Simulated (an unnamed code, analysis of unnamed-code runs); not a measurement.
## Moving an added electron between Fe sites in K2FeF5 (C2/m)

Question: does an added electron stay on the Fe atom where it is started in K2FeF5 (C2/m), and if so, how high is the barrier for a hop to another Fe site nearby? Model: a cell of 64 host atoms.

Calculated with the unnamed code; plane-wave PAW DFT, PBEsol+U; relaxation of all atoms of a supercell at fixed charge in a uniform background; PAW set soft_1.

This is a report of a sequence of runs, with most program output left out.

## Step 1: Starting point

The cell holds 64 atoms: 16 K, 8 Fe and 40 F. Its edges and angles: a = 9.290 Å, b = 11.530 Å, c = 14.215 Å, α = 40.6°, β = 95.0°, γ = 85.4°. It derives from K2FeF5 (space group C2/m). Nearest the centre at fractional (0.500, 0.000, 0.750): F28 at 0.00 Å, Fe18 at 2.03 Å, Fe24 at 2.03 Å, F40 at 2.65 Å, F34 at 2.65 Å, F45 at 2.67 Å, F43 at 2.67 Å, F52 at 2.73 Å.

Hubbard terms: Fe d 4.0 eV. They were chosen, not fitted, to curb self-interaction in the shells named, the trial site's among them. The two sites are Fe18 and Fe24. The cell's shortest repeat is 9.3 Å. The host's moments were started ferromagnetic, high spin; both sites carry the same spin direction.

## Step 2: The cell without the carrier

The neutral cell is relaxed first, from small random displacements, so that bond lengths and moments with the carrier can be set beside those of a relaxed cell without it.

neutral.relax/input.yaml

```yaml
crystal:
  lattice:
    - [-3.43788964, 5.74881724, 6.4367545]
    - [9.56317507, 0.0, 6.44174617]
    - [13.00106471, 5.74881724, 0.00499167]
  atoms:
    - { symbol: K, position: [0.362971, 0.892061, 0.137029] }
    - { symbol: K, position: [0.362971, 0.892061, 0.637029] }
    - { symbol: K, position: [0.862971, 0.392061, 0.137029] }
    - { symbol: K, position: [0.862971, 0.392061, 0.637029] }
    - { symbol: K, position: [0.137029, 0.607939, 0.362971] }
    - { symbol: K, position: [0.137029, 0.607939, 0.862971] }
    - { symbol: K, position: [0.637029, 0.107939, 0.362971] }
    - { symbol: K, position: [0.637029, 0.107939, 0.862971] }
[... 52 atom lines left out ...]
    - { symbol: F, position: [0.09033, 0.985814, 0.151422] }
    - { symbol: F, position: [0.09033, 0.985814, 0.651422] }
    - { symbol: F, position: [0.59033, 0.485814, 0.151422] }
    - { symbol: F, position: [0.59033, 0.485814, 0.651422] }
basis:
  ecutwfc: 420
  xc_grid: 2
hamiltonian:
  xc: pbesol
  hubbard:
    sites: [{ species: Fe, l: d, u_eff: 4.0 }]
    projectors: ortho-atomic
  pseudopotentials: { kind: paw, paw: { folder: soft_1 }, xc_functional: pbe }
kpoints:
  mp_grid: { grid: [1, 1, 1] }
magnetization:
  spin_polarized: true
  initial_magnetization: 40
  spin_locking: { lock_magnetization: hard }
scf:
  occupations: { method: fermi_dirac, width: 0.01 }
  max_iter: 120
  lower_state_search: "off"
output:
  forces: true
relax:
  f_tol: 0.02
  max_steps: 70
  random_displacement: { amplitude: 0.04, seed: 5192 }
checkpoint:
  write: "../neutral.relax.run"
  compress: false
  write_wavefunctions: true
  write_every: 100000
```

Command:

```bash
> dft run input.yaml --threads 4 --pin off --max-ram 17899MiB --backend cpu --events-out ev --progress --plain --runs-dir out
```

Wall time 69 s (4 threads of Arm Neoverse V2, shared host); peak memory 2.2 GiB.

The largest displacement from an ideal site is 0.021 Å.

## Step 3: The electron on the first site

The nearest neighbour or neighbours of the site start displaced and the site's starting moment is changed by the carrier's spin, since a carrier doesn't trap itself in the undistorted lattice.

A.relax/input.yaml

```yaml
crystal:
  lattice:
    - [-3.43788964, 5.74881724, 6.4367545]
    - [9.56317507, 0.0, 6.44174617]
    - [13.00106471, 5.74881724, 0.00499167]
  atoms:
    - { symbol: K, position: [0.363334, 0.892029, 0.137211] }
    - { symbol: K, position: [0.363107, 0.891913, 0.637152] }
    - { symbol: K, position: [0.863492, 0.392339, 0.136758] }
    - { symbol: K, position: [0.862772, 0.392068, 0.636636] }
    - { symbol: K, position: [0.137752, 0.608329, 0.363024] }
    - { symbol: K, position: [0.1375, 0.608835, 0.862481] }
    - { symbol: K, position: [0.637842, 0.107735, 0.36362] }
    - { symbol: K, position: [0.637162, 0.108166, 0.863031] }
[... 52 atom lines left out ...]
    - { symbol: F, position: [0.091314, 0.986699, 0.150336] }
    - { symbol: F, position: [0.090506, 0.986183, 0.651047] }
    - { symbol: F, position: [0.590723, 0.486327, 0.151308] }
    - { symbol: F, position: [0.590652, 0.486525, 0.651085] }
total_charge: -1
basis:
  ecutwfc: 420
  xc_grid: 2
hamiltonian:
  xc: pbesol
  hubbard:
    sites: [{ species: Fe, l: d, u_eff: 4.0 }]
    projectors: ortho-atomic
  pseudopotentials: { kind: paw, paw: { folder: soft_1 }, xc_functional: pbe }
kpoints:
  mp_grid: { grid: [1, 1, 1] }
magnetization:
  spin_polarized: true
  initial_magnetization: 39
  spin_locking: { lock_magnetization: hard }
scf:
  occupations: { method: fermi_dirac, width: 0.01 }
  max_iter: 120
  lower_state_search: "off"
output:
  forces: true
relax:
  f_tol: 0.015
  max_steps: 70
  escape_saddle: false
checkpoint:
  write: "../A.relax.run"
  compress: false
  write_wavefunctions: true
  write_every: 100000
```

Wall time 3.2 min (4 threads); peak memory 2.3 GiB.

Step by step:

| step | energy less that of the first step (eV) | largest force component (eV/Å) |
| --- | --- | --- |
| 1 | 0.0000 | 0.5767 |
| 2 | -0.1671 | 0.2090 |
| 3 | -0.2171 | 0.0969 |
| 4 | -0.2240 | 0.0529 |
| 5 | -0.2264 | 0.0212 |
| 6 | -0.2272 | 0.0124 |

The atoms that moved most (Å):

| atom | dx | dy | dz | length |
| --- | --- | --- | --- | --- |
| K11 | 0.053 | 0.001 | -0.129 | 0.139 |
| K2 | 0.058 | -0.001 | 0.120 | 0.133 |
| K8 | -0.068 | -0.095 | -0.036 | 0.123 |
| K5 | -0.068 | 0.090 | -0.041 | 0.119 |
| K13 | 0.052 | 0.079 | 0.022 | 0.097 |
| K16 | 0.054 | -0.078 | 0.017 | 0.096 |
| F40 | -0.034 | 0.054 | -0.035 | 0.073 |
| F37 | -0.029 | -0.054 | -0.034 | 0.071 |

The moves above count from the input, in which the site's nearest neighbours were already displaced; the distances below compare with the cell without the carrier.

Distances from Fe18 without and with the electron:

| atom | without (Å) | with (Å) |
| --- | --- | --- |
| F52 | 1.90 | 2.03 |
| F53 | 1.90 | 2.03 |
| F34 | 1.92 | 2.00 |
| F43 | 1.94 | 2.03 |
| F28 | 2.03 | 2.15 |
| F30 | 2.03 | 2.15 |

The largest changes of the moments are -0.52 μB on Fe18, -0.08 μB on F52 and -0.08 μB on F53. The largest part sits on the chosen site.

## Step 4: The electron on the second site

The same start is made on the second site, to get the end of the hop.

B.relax/input.yaml

```yaml
crystal:
  lattice:
    - [-3.43788964, 5.74881724, 6.4367545]
    - [9.56317507, 0.0, 6.44174617]
    - [13.00106471, 5.74881724, 0.00499167]
  atoms:
    - { symbol: K, position: [0.363334, 0.892029, 0.137211] }
    - { symbol: K, position: [0.363107, 0.891913, 0.637152] }
[... 15 atom lines left out ...]
    - { symbol: Fe, position: [0.455363, 0.267432, 0.544834], spin: 5.0 }
[... 5 atom lines left out ...]
    - { symbol: Fe, position: [0.545067, 0.732859, 0.955218], spin: 4.0 }
[... 3 atom lines left out ...]
    - { symbol: F, position: [0.496953, 0.016133, 0.737891] }
[... 5 atom lines left out ...]
    - { symbol: F, position: [0.363859, 0.308936, 0.635576] }
[... 8 atom lines left out ...]
    - { symbol: F, position: [0.518198, 0.17268, 0.482679] }
[... 8 atom lines left out ...]
    - { symbol: F, position: [0.651495, 0.27218, 0.590616] }
[... 11 atom lines left out ...]
    - { symbol: F, position: [0.590652, 0.486525, 0.651085] }
total_charge: -1
basis:
  ecutwfc: 420
  xc_grid: 2
hamiltonian:
  xc: pbesol
  hubbard:
    sites: [{ species: Fe, l: d, u_eff: 4.0 }]
    projectors: ortho-atomic
  pseudopotentials: { kind: paw, paw: { folder: soft_1 }, xc_functional: pbe }
kpoints:
  mp_grid: { grid: [1, 1, 1] }
magnetization:
  spin_polarized: true
  initial_magnetization: 39
  spin_locking: { lock_magnetization: hard }
scf:
  occupations: { method: fermi_dirac, width: 0.01 }
  max_iter: 120
  lower_state_search: "off"
output:
  forces: true
relax:
  f_tol: 0.015
  max_steps: 70
  escape_saddle: false
checkpoint:
  write: "../B.relax.run"
  compress: false
  write_wavefunctions: true
  write_every: 100000
```

Wall time 4.6 min (4 threads); peak memory 2.3 GiB; 18 min of CPU time.

Distances from Fe24 without and with the electron:

| atom | without (Å) | with (Å) |
| --- | --- | --- |
| F63 | 1.90 | 2.03 |
| F58 | 1.90 | 2.03 |
| F40 | 1.92 | 2.00 |
| F45 | 1.94 | 2.03 |
| F31 | 2.03 | 2.15 |
| F28 | 2.03 | 2.15 |

The largest changes of the moments are -0.52 μB on Fe24, -0.08 μB on F63 and -0.08 μB on F58. The largest part sits on the chosen site.

## Step 5: Points on the line between the two structures

All atoms move on the straight line between the two relaxed structures, 3.13 amu^1/2 Å long in mass-weighted terms. Each point starts from the state of the point before, once from either end, so that both localised states can be followed; the midpoint is also started with the carrier shared.

A.x0500/input.yaml

```yaml
crystal:
  lattice:
    - [-3.43788964, 5.74881724, 6.4367545]
    - [9.56317507, 0.0, 6.44174617]
    - [13.00106471, 5.74881724, 0.00499167]
  atoms:
    - { symbol: K, position: [0.362135, 0.887439, 0.138778] }
    - { symbol: K, position: [0.369196, 0.898136, 0.638944] }
[... 15 atom lines left out ...]
    - { symbol: Fe, position: [0.455579, 0.270847, 0.543508], spin: 4.0 }
[... 5 atom lines left out ...]
    - { symbol: Fe, position: [0.544779, 0.729667, 0.956153], spin: 5.0 }
[... 3 atom lines left out ...]
    - { symbol: F, position: [0.499764, 0.000365, 0.74982] }
[... 5 atom lines left out ...]
    - { symbol: F, position: [0.358451, 0.311286, 0.636815] }
[... 5 atom lines left out ...]
    - { symbol: F, position: [0.641981, 0.689409, 0.862761] }
[... 4 atom lines left out ...]
    - { symbol: F, position: [0.481513, 0.826173, 0.020426] }
[... 18 atom lines left out ...]
    - { symbol: F, position: [0.589732, 0.487935, 0.651845] }
total_charge: -1
basis:
  ecutwfc: 420
  xc_grid: 2
hamiltonian:
  xc: pbesol
  hubbard:
    sites: [{ species: Fe, l: d, u_eff: 4.0 }]
    projectors: ortho-atomic
  pseudopotentials: { kind: paw, paw: { folder: soft_1 }, xc_functional: pbe }
kpoints:
  mp_grid: { grid: [1, 1, 1] }
magnetization:
  spin_polarized: true
  initial_magnetization: 39
  spin_locking: { lock_magnetization: hard }
scf:
  occupations: { method: fermi_dirac, width: 0.01 }
  max_iter: 120
  lower_state_search: "off"
output:
  forces: true
  eigenvalues: true
  eigenstates: { localisation: true }
  write_density: true
  write_potential: true
  volumetric_format: npy
checkpoint:
  read: "../A.x0375.run"
  write: "../A.x0500.run"
  compress: false
  write_wavefunctions: true
  write_every: 100000
```

Elapsed: 35 s, on 4 threads; peak memory 2.2 GiB.

States next to the filling edge at the first k-point, on the run's own zero (eigenstates.tsv). The participation number counts the atoms that a state is spread over, of 64; bands count from 0.

| spin | band | energy (eV) | occupation | participation | largest share on | share |
| --- | --- | --- | --- | --- | --- | --- |
| down | 251 | 2.051 | 1.00 | 6.4 | F53 | 0.25 |
| down | 252 | 2.058 | 1.00 | 11.6 | F43 | 0.13 |
| down | 253 | 2.093 | 1.00 | 10.2 | F45 | 0.14 |
| down | 254 | 2.153 | 1.00 | 6.3 | F28 | 0.28 |
| down | 255 | 2.199 | 1.00 | 7.3 | F58 | 0.21 |
| down | 256 | 5.413 | 1.00 | 3.0 | Fe24 | 0.41 |
| down | 257 | 5.632 | 0.00 | 2.8 | Fe18 | 0.42 |
| down | 258 | 5.640 | 0.00 | 5.2 | Fe20 | 0.23 |
| down | 259 | 5.811 | 0.00 | 4.8 | Fe20 | 0.30 |
| down | 260 | 5.823 | 0.00 | 5.2 | Fe23 | 0.25 |
| down | 261 | 5.824 | 0.00 | 5.2 | Fe17 | 0.26 |
| up | 290 | 2.771 | 1.00 | 15.8 | Fe17 | 0.08 |
| up | 291 | 2.793 | 1.00 | 8.4 | F53 | 0.18 |
| up | 292 | 2.848 | 1.00 | 9.3 | Fe19 | 0.14 |
| up | 293 | 3.219 | 1.00 | 12.7 | Fe18 | 0.15 |
| up | 294 | 3.277 | 1.00 | 12.4 | Fe24 | 0.15 |
| up | 295 | 3.570 | 1.00 | 9.2 | Fe24 | 0.17 |
| up | 296 | 8.687 | 0.00 | 61.8 | F41 | 0.02 |
| up | 297 | 10.308 | 0.00 | 57.6 | Fe18 | 0.02 |
| up | 298 | 10.380 | 0.00 | 47.5 | F35 | 0.03 |
| up | 299 | 11.058 | 0.00 | 53.2 | F46 | 0.04 |
| up | 300 | 11.058 | 0.00 | 53.3 | F41 | 0.04 |

Under PBEsol+U (4 eV) at the zone centre alone, the highest filled state is spin down, spread over 3 of 64 atoms, and the lowest empty one, 0.22 eV above it, is spin down, spread over 3 of 64 atoms.

Spin density in the ac plane at fractional y = 1.000, through the centre, with atoms of K and F within 0.45 Å of it.

Values in e/Å³, 13 rows by 16 columns, each cell a mean:
```
0.00 0.00 0.00 0.00 0.00 0.00 0.00 0.00 0.00 0.00 0.00 0.00 0.00 0.00 0.00 0.00
0.00 0.00 0.00 0.00 0.00 0.00 0.00 0.00 0.00 0.00 0.00 0.00 0.00 0.01 0.14 0.07
0.00 0.00 0.00 0.00 0.00 0.00 0.00 0.01 0.03 0.00 0.00 0.00 0.00 0.00 0.02 0.01
0.00 0.00 0.00 0.00 0.00 0.00 0.00 0.06 0.08 0.01 0.00 0.00 0.00 0.00 0.00 0.00
0.02 0.17 0.04 0.00 0.00 0.00 0.00 0.00 0.00 0.00 0.00 0.00 0.00 0.00 0.00 0.00
0.00 0.01 0.00 0.00 0.00 0.00 0.00 0.00 0.00 0.00 0.00 0.00 0.00 0.00 0.00 0.00
0.00 0.00 0.00 0.00 0.00 0.00 0.00 0.00 0.00 0.00 0.00 0.00 0.00 0.00 0.00 0.00
0.00 0.00 0.00 0.00 0.00 0.00 0.00 0.00 0.00 0.00 0.00 0.00 0.00 0.00 0.02 0.01
0.00 0.00 0.00 0.00 0.00 0.00 0.00 0.00 0.00 0.00 0.00 0.00 0.00 0.01 0.14 0.07
0.00 0.00 0.00 0.00 0.00 0.00 0.00 0.06 0.10 0.01 0.00 0.00 0.00 0.00 0.00 0.00
0.01 0.07 0.02 0.00 0.00 0.00 0.00 0.01 0.01 0.00 0.00 0.00 0.00 0.00 0.00 0.00
0.02 0.12 0.02 0.00 0.00 0.00 0.00 0.00 0.00 0.00 0.00 0.00 0.00 0.00 0.00 0.00
0.00 0.00 0.00 0.00 0.00 0.00 0.00 0.00 0.00 0.00 0.00 0.00 0.00 0.00 0.00 0.00
```
Columns run along a (9.3 Å), rows up along c (14.2 Å). Atoms in or near the plane, at fractional coordinates: K at (0.20, 0.30), K at (0.20, 0.80), K at (0.80, 0.20), K at (0.80, 0.70), F at (0.50, 0.25), F at (0.50, 0.75), F at (0.91, 0.35), F at (0.91, 0.85), F at (0.09, 0.15), F at (0.09, 0.65).

Electrostatic potential energy in the ac plane at fractional y = 1.000, through the centre, with atoms of K and F within 0.45 Å of it. With pseudopotentials it is smooth inside the atoms' cores, unlike the true potential.

Values in eV, 13 rows by 16 columns, each cell a mean:
```
 10  10  10   9   8   8   9   9   8   2  -7  -1   7   9  10  10
  9   8  -2 -12  -5   6   9  10   8   3  -2   3   8   3 -24 -17
  9   5 -19 -32 -18   4   9  -1  -7   6   9   8   8   7  -3   3
  9   7   6   5   7   9   8 -15 -19   4   8  -2 -18 -16   2   8
 -6 -32 -11   9   7   4   5   8  10  10   7  -7 -25 -19   2   9
  9   4   8   8   2 -11  -5   6   9  10   9   7   7   8  10  10
 10  10  10   9   7   6   7   8   8   6   3   5   8  10  10  10
 10   9   7   4   6   8   9   9   8   3  -5  -1   6   8  -1   2
  9   4 -19 -32 -18   4   9   9   9   8   7   8   9   1 -27 -16
  9   6  -4 -10   0   7   7 -20 -28   2   9   7   3   3   7   9
  3 -13  -2   9   9   8   8   2   2   9   7  -8 -32 -30  -3   8
  0 -17  -3   8   4  -1   2   7   9  10   8   3  -5  -2   7   9
 10  10  10   8   4  -2   2   7   9   9   8   8   9  10  10  10
```
Columns run along a (9.3 Å; values clipped at the 3rd and 97th percentile), rows up along c (14.2 Å). Atoms in or near the plane, at fractional coordinates: K at (0.20, 0.30), K at (0.20, 0.80), K at (0.80, 0.20), K at (0.80, 0.70), F at (0.50, 0.25), F at (0.50, 0.75), F at (0.91, 0.35), F at (0.91, 0.85), F at (0.09, 0.15), F at (0.09, 0.65).

Valence density in the ac plane at fractional y = 1.000, through the centre, with atoms of K and F within 0.45 Å of it. It is the smooth field of the valence electrons, not physical close to the nuclei.

Ten steps, logarithmic in the rise over the least value, from '0' (0 e/Å³) to '9' (11 e/Å³), each cell a mean:
```
00000000000000013321000000
00000000000000135542001222
21012332100000124431125786
31146775300000011100136996
10257776310244420000013543
00124543102599841001221100
01111100002588631135665200
35763100000122200147776311
58985200121100000135664201
35652112454210000001211001
01110013454210000000000000
00000001221000000000000000
00000000000000012321000000
00000000000000124442001221
20013432100000012321025775
31146775200000000000137997
10257775200244320000024553
00124442002599741000111100
01221100002588631024665200
36764100000122200146776411
58985200111000000135665211
35652112343100000001221001
01110013443100000000000000
00000001221000000000000000
```
Columns run along a (9.3 Å), rows up along c (14.2 Å). Atoms in or near the plane, at fractional coordinates: K at (0.20, 0.30), K at (0.20, 0.80), K at (0.80, 0.20), K at (0.80, 0.70), F at (0.50, 0.25), F at (0.50, 0.75), F at (0.91, 0.35), F at (0.91, 0.85), F at (0.09, 0.15), F at (0.09, 0.65).

Free energies from the first end:

| started from | fraction | energy (eV) | moment change on Fe18 (μB) | on Fe24 (μB) |
| --- | --- | --- | --- | --- |
| first site | 0 | 0.000 | -0.52 | 0.00 |
| first site | 0.125 | 0.015 | -0.47 | -0.02 |
| first site | 0.25 | 0.043 | -0.40 | -0.07 |
| first site | 0.375 | 0.063 | -0.31 | -0.14 |
| first site | 0.5 | 0.070 | -0.22 | -0.22 |
| first site | 0.625 | 0.063 | -0.14 | -0.31 |
| second site | 0.875 | 0.015 | -0.02 | -0.47 |
| second site | 0.75 | 0.042 | -0.07 | -0.40 |
| second site | 0.625 | 0.063 | -0.14 | -0.31 |
| second site | 0.5 | 0.070 | -0.22 | -0.22 |
| second site | 0.375 | 0.063 | -0.31 | -0.14 |
| shared | 0.5 | 0.070 | -0.22 | -0.22 |
| second site | 1 | 0.000 | 0.00 | -0.52 |

## Step 6: Outcome

```json
{
  "barrier forward": "0.07 eV",
  "barrier backward": "0.07 eV",
  "distance of the two sites without the carrier": "4.06 Å",
  "carrier at the midpoint": "shared"
}
```

**Reading.** On this line the electron must cross 0.07 eV to hop 4.06 Å; both ends have the same energy within 0.005 eV. At the midpoint the lowest state found shares the carrier between both sites, and no finished start kept it on one. That fits an adiabatic hop but does not prove it, since self-interaction left by this U favours sharing too. With an assumed attempt frequency of 1e13 per second the rate at 300 K would be 7e+11 per second for this barrier, if every crossing succeeded. A straight line need not be the lowest path, so the true barrier at this U can be lower, or higher if the ends can still break their symmetry. No run compares the localised electron with one spread in the band, so its binding is unknown and the barrier may exceed it. The magnetic order was assumed and need not be the ground state. The total moment is locked, so a carrier of the other spin direction was not tried. The program's search for lower electronic states was switched off in all runs, so that each state is followed; none is shown to be the lowest at its structure. No image-charge correction is applied; it nearly cancels along the line while the charge stays localised. Keep in mind: sampling at the zone centre alone can move energies of charged and open-shell states by tenths of an eV or more in cells of this size; gap and trapping depend on the U chosen (Fe d 4.0 eV).

[Logs are printed without paths, hosts, clocks, repeated set-up lines and the standing remarks that a program may print on its own settings, such as how far it seeks lower states.]

[Hosts, paths, dates, database ids (printed as entryN), source tags and the programs' standing remarks are cut or masked in the printed files.]
